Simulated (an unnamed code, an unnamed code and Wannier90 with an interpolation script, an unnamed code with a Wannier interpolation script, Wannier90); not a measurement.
An input for the unnamed code (CaF2 (Fluorite)):

```yaml
crystal:
  lattice:
    - [0.0, 2.70369, 2.7431431592]
    - [2.70369, 0.0, 2.7431431592]
    - [2.70369, 2.70369, 0.0]
  atoms:
    - { symbol: Ca, position: [0.0, 0.0, 0.0] }
    - { symbol: F, position: [0.25, 0.25, 0.25] }
    - { symbol: F, position: [0.75, 0.75, 0.75] }
kpoints:
  mp_grid: { grid: [6, 6, 6] }
hamiltonian:
  xc: lda
scf:
  occupations: { method: fixed }
gw:
  n_empty_bands: 184
  ecut_chi: 160.0
  qp_bands: [v6, c1]
  screening: { model: contour_deformation }
```

```sh
dft run input.yaml --threads 14 --pin off --max-ram 73728MiB --backend cpu --events-out ev --progress --plain --runs-dir out
```

**Question.** How long will it take on 14 threads of Arm Neoverse V2, shared host, and how much memory?

It took 88 s; on shared hardware allow 44 s to 2.9 min. Peak host memory was 1.0 GiB. The sizes that set the cost: 773 plane waves a state, 30 irreducible k points, 196 bands summed, 169 plane waves in the screening and 6 SCF cycles.

The screening grows as filled bands × empty bands × pairs of k points, times the square of the screening basis for the matrix.

[Paths, hosts, dates, memory and timing lines, banners, echoed tables and standing remarks are left out of the program output.]

[Logs are printed without paths, hosts, clocks, repeated set-up lines and the standing remarks that a program may print on its own settings, such as how far it seeks lower states.]

[Runs of the session that timed out or met a known fault of the program may be left out.]

[Hosts, paths, dates, database ids (printed as entryN), source tags and the programs' standing remarks are cut or masked in the printed files.]
